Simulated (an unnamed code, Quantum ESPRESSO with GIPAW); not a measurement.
# 1H and 17O NMR of Y(OH)3, calculated, part 2 of 2

What would the 1H NMR spectrum of Y(OH)3 look like, and which site gives which line?

Quantum ESPRESSO with GIPAW; PBEsol.

So far. Step 3 (GIPAW: job nmr): An axis of order three or more runs through Y, so two principal values coincide and the skew is ±1. In this run the largest span among the lighter atoms is that of O (site symmetry 1), with principal values 49.4, 152.1 and 161.9 ppm. On O the least shielded direction lies 7° off its short bond to H.

## (4) Electric field gradients

Level of this step: DFT, PBEsol, plane-wave PAW, default files, scalar-relativistic, field gradients (unnamed code).

2H and 17O have a quadrupole moment, which couples to the field gradient and broadens the lines. The gradient is a property of the ground-state density and needs no response; it is taken from a second code that counts the whole PAW charge. C_Q = eQV_zz/h, with Q = 0.00285783 barn for 2H, -0.02558 barn for 17O.

This step: DFT, PBEsol, plane-wave PAW, default files (PAW set soft_2), scalar-relativistic, field gradients (unnamed code), on the same atoms.

Input file input.yaml:

```yaml
crystal:
  lattice:
    - [6.3816698534, 0.0, 0.0]
    - [-3.1908349267, 5.5266882116, 0.0]
    - [0.0, 0.0, 3.518043]
  atoms:
    - { symbol: "Y", position: [0.66666667, 0.33333333, 0.3267582298] }
    - { symbol: "Y", position: [0.33333333, 0.66666667, 0.8267582298] }
    - { symbol: O, position: [0.5996417168, 0.912726906, 0.3265554485] }
    - { symbol: O, position: [0.087273094, 0.6869148108, 0.3265554485] }
    - { symbol: O, position: [0.3130851892, 0.4003582831, 0.3265554485] }
    - { symbol: O, position: [0.4003582832, 0.087273094, 0.8265554485] }
    - { symbol: O, position: [0.912726906, 0.3130851892, 0.8265554485] }
    - { symbol: O, position: [0.6869148108, 0.5996417169, 0.8265554485] }
    - { symbol: H, position: [0.7147928558, 0.8538891581, 0.3276488083] }
    - { symbol: H, position: [0.1461108419, 0.8609036977, 0.3276488083] }
    - { symbol: H, position: [0.1390963023, 0.2852071442, 0.3276488083] }
    - { symbol: H, position: [0.2852071442, 0.1461108419, 0.8276488083] }
    - { symbol: H, position: [0.8538891581, 0.1390963023, 0.8276488083] }
    - { symbol: H, position: [0.8609036977, 0.7147928558, 0.8276488083] }
kpoints:
  mp_grid: { grid: [3, 3, 5] }
scf:
  occupations: { method: fixed }
hamiltonian:
  xc: pbesol
  pseudopotentials: { kind: paw, frozen_core: stored }
output:
  forces: false
  stress: false
  efg: { quadrupole_moments_barn: { O: -0.02558, H: 0.00285783 } }
  write_density: true
  write_potential: true
  elf: true
  volumetric_format: npy
```

Run with:

```
$ dft run input.yaml --threads 4 --pin off --max-ram 16384MiB --backend cpu --events-out ev --progress --plain --runs-dir out
```

The log of the run:

```text
[... set-up, SCF cycles and energies left out ...]
--- PAW observables at the nuclei: V_zz in 10²¹ V/m², potentials from the cell's mean, atoms counted from 1 ---
  atom   1  Y  V_zz =    -5.556190   η = 0.0000   by run symmetry: allowed
  atom   2  Y  V_zz =    -5.556190   η = 0.0000   by run symmetry: allowed
  atom   3  O  V_zz =   +11.857052   η = 0.0571   by run symmetry: allowed   C_q = -7.3338 MHz
  atom   4  O  V_zz =   +11.857052   η = 0.0571   by run symmetry: allowed   C_q = -7.3338 MHz
  atom   5  O  V_zz =   +11.857052   η = 0.0571   by run symmetry: allowed   C_q = -7.3338 MHz
  atom   6  O  V_zz =   +11.857052   η = 0.0571   by run symmetry: allowed   C_q = -7.3338 MHz
  atom   7  O  V_zz =   +11.857052   η = 0.0571   by run symmetry: allowed   C_q = -7.3338 MHz
  atom   8  O  V_zz =   +11.857052   η = 0.0571   by run symmetry: allowed   C_q = -7.3338 MHz
  atom   9  H  V_zz =    +4.130105   η = 0.0158   by run symmetry: allowed   C_q = +0.2854 MHz
  atom  10  H  V_zz =    +4.130105   η = 0.0158   by run symmetry: allowed   C_q = +0.2854 MHz
  atom  11  H  V_zz =    +4.130105   η = 0.0158   by run symmetry: allowed   C_q = +0.2854 MHz
  atom  12  H  V_zz =    +4.130105   η = 0.0158   by run symmetry: allowed   C_q = +0.2854 MHz
  atom  13  H  V_zz =    +4.130105   η = 0.0158   by run symmetry: allowed   C_q = +0.2854 MHz
  atom  14  H  V_zz =    +4.130105   η = 0.0158   by run symmetry: allowed   C_q = +0.2854 MHz
--- Band table (eV; the first three rows and the last of 9) ---
  k-point 0: bands = ["-34.2390", "-34.2190", "-14.8300", "-14.8300", "-14.4997", "-14.4997", "-14.1037", "-14.0534", "-12.8457", "-11.7282", "-11.7282", "-11.6228", "-11.2287", "-11.2287", "-0.4391", "-0.0959", "-0.0959", "1.0508", "1.0508", "1.3550", "2.2597", "3.2252", "3.6155", "3.6155", "3.6270", "4.0713", "4.0713", "4.2958", "4.2958", "4.8194", "4.8194", "5.5482", "9.2621", "10.9577", "11.4988", "11.4988", "12.1121", "12.1121", "12.7026", "13.7441", "13.7441", "14.0789", "14.0789", "14.9255", "14.9255", "15.3767"]
  k-point 1: bands = ["-34.2248", "-34.2085", "-14.7077", "-14.7077", "-14.5373", "-14.4863", "-14.4199", "-14.4197", "-12.3124", "-11.8097", "-11.8086", "-11.3901", "-11.3893", "-11.3867", "-0.1475", "-0.0195", "-0.0180", "0.7143", "0.7214", "1.3003", "2.4059", "3.3832", "3.6031", "3.7457", "3.7496", "3.7523", "3.7539", "4.4052", "4.4108", "4.8024", "4.8043", "4.8263", "10.0048", "11.3322", "11.5552", "11.5574", "12.4551", "12.4554", "12.9717", "13.7468", "13.7512", "13.8297", "13.8302", "15.3089", "15.5484", "15.5544"]
  k-point 2: bands = ["-34.1996", "-34.1934", "-15.0229", "-14.9897", "-14.4455", "-14.4454", "-14.3180", "-14.3177", "-11.9033", "-11.9015", "-11.7285", "-11.7270", "-11.6132", "-11.2561", "0.1290", "0.1331", "0.3153", "0.3222", "0.4818", "1.0335", "2.6367", "3.1961", "3.5325", "3.5349", "3.6464", "3.6515", "3.9001", "4.1465", "4.4613", "4.4648", "4.6744", "4.6756", "11.1892", "11.8051", "12.0614", "12.0634", "12.7917", "12.7918", "13.6643", "13.7510", "13.7544", "13.9188", "13.9200", "14.3221", "16.0044", "16.0145"]
  k-point 8: bands = ["-34.1965", "-34.1965", "-15.0591", "-15.0590", "-14.5173", "-14.3051", "-14.3051", "-14.2723", "-11.9214", "-11.9127", "-11.9127", "-11.7523", "-11.3012", "-11.3010", "-0.2170", "-0.0192", "-0.0173", "0.2317", "1.0288", "1.0296", "2.9821", "2.9876", "3.2672", "3.2701", "3.7881", "3.9796", "3.9923", "4.1922", "4.1948", "4.5046", "4.9348", "4.9367", "11.0206", "12.3154", "12.7622", "12.7646", "12.9922", "13.1333", "13.1344", "13.4841", "13.6903", "13.6947", "13.9770", "14.4715", "14.7827", "14.7882"]

[the lines on potentials at the nuclei are left out]
```

The job ended after 1.6 s (4 threads of Arm Neoverse V1, shared host; peak memory 0.4 GiB; 5.8 s of CPU time).

Among nuclei of half-integer spin the second-order effect is largest for 17O on O (spin 5/2, C_Q -7.33 MHz): at 9.4 T it moves the centre of gravity of the MAS line by -110 ppm from δ_iso, and by a quarter of that at twice the field, by δ_Q = −(3/40)(C_Q/ν0)²(1 + η²/3)[I(I+1) − 3/4]/[I²(2I−1)²] × 10⁶ ppm with ν0 = 54.3 MHz.

## (5) Sites, surroundings and shifts

Spectra are read against a reference compound, and shifts rise as shieldings fall. A slope other than one corrects for the functional's tendency to overstate or understate differences of shielding. For ¹H and ⁷Li, with little paramagnetic shielding, slope and scatter come mostly from geometry, vibration and the shape term.

Reference lines, from the same functional and files: 1H: δ = (29.71 − σ) / 1.204, zero at TMS, fitted to 11 measured values, from Ca(BH4)2, Ca(OH)2, CsH2PO4, LiBH4, LiH, MgH2, NaH, NaOH and NH4H2PO4, with a scatter of 0.61 ppm r.m.s., with σ taken with the shape term of a sphere (8.0 ppm here). Kinds of site that fitted badly were split off after the misses were seen, so the scatter is that of the points kept.

Covalently bonded atoms count as neighbours within 1.18 times the sum of their radii. Otherwise a cation's neighbours lie within 1.2 times its shortest bond (1.3 for large cations, each anion's radius taken off where they differ), and an anion's are the cations that count it.

```tsv
site	atom no.	atoms in cell	surroundings	bonds (Å)	δ_iso (ppm)	C_Q (MHz)	η_Q
Y	1	2	YO9	2.40 to 2.50	-	-	-
O	3	6	hydroxyl; 4 neighbours	0.98 to 2.50	-	-7.33	0.06
H	9	6	bound to O	0.978	1.73	0.285	0.02
```

Simulated spectrum, 1H MAS at 62.5 kHz, 9.4 T (400.2 MHz), lines broadened by 0.5 ppm; rigid lattice, with dipolar and J couplings left out: a single narrow line at 1.73 ppm.

Simulated spectrum: 17O static powder, 9.4 T (54.3 MHz), central transition to second order, lines broadened by 11 ppm; the axis counts ppm from the isotropic position of O, as −Δσ; rigid lattice, with dipolar and J couplings and satellite transitions left out.

(offset (ppm), intensity): (241, 0.00), (220, 0.00), (199, 0.01), (178, 0.28), (167, 1.00), (159, 0.79), (138, 0.45), (117, 0.36), (98, 0.31), (77, 0.28), (56, 0.31), (37, 0.30), (16, 0.29), (-5, 0.29), (-25, 0.28), (-45, 0.29), (-65, 0.27), (-86, 0.28), (-105, 0.29), (-126, 0.29), (-147, 0.29), (-166, 0.31), (-187, 0.32), (-208, 0.35), (-229, 0.37), (-248, 0.40), (-269, 0.46), (-290, 0.55), (-306, 0.72), (-309, 0.71), (-330, 0.67), (-343, 0.78), (-351, 0.68), (-370, 0.12), (-391, 0.01), (-412, 0.00), (-431, 0.00)

Most prominent maxima (ppm: height): 167: 1.00, -343: 0.78.

## (6) Results

| Item | Value |
| --- | --- |
| 1H shift | 1.73 ppm |
| 2H size of C_Q | 0.285 MHz |
| 17O shielding without shape term | 121.1 ppm |
| 17O size of C_Q | 7.33 MHz |
| 89Y shielding without shape term | 2488.0 ppm |

What this shows: 1H has one site (bound to O), with isotropic shift 1.73 ppm. No sound run at another cutoff or mesh is at hand, so convergence rests on the f-sum rule and on experience with these files. The scalar-relativistic files are used with non-relativistic response operators, which weighs most on the heavy atoms' own shieldings. Hydrogen's values are less sure: spans of ¹H carry errors of some ppm on PAW files, the bulk susceptibility matters on its narrow scale, and it is treated as a fixed classical nucleus at 0 K. In PBE checks against another PAW code, field gradients made this way came out (cores as stored) 4 to 9 % larger on O (three silicas and corundum) and 6 % smaller on Al (corundum alone). This build of gipaw.x prints that it is not audited and that its numbers are no references by themselves. It also reports spline_ps as false although the input sets it; why was not traced. The field gradients use PAW files made for PBE. Without spin-orbit coupling, gradients at and beside the heavy atoms are unsure. The sphere term behind these shifts is unreliable in hexagonal and trigonal cells, by up to a few ppm.

[Banner, clock, file and message-heading lines were taken out of the pw.x and gipaw.x logs.]

[Logs are printed without paths, hosts, clocks, repeated set-up lines and the standing remarks that a program may print on its own settings, such as how far it seeks lower states.]

[Hosts, paths, dates, database ids (printed as entryN), source tags and the programs' standing remarks are cut or masked in the printed files.]

[Where no reference line passes its bar on scatter, no shift is given, so a measured shift of this compound may stand uncompared.]

[This study's Quantum ESPRESSO runs used a patched development version (8.0dev).]
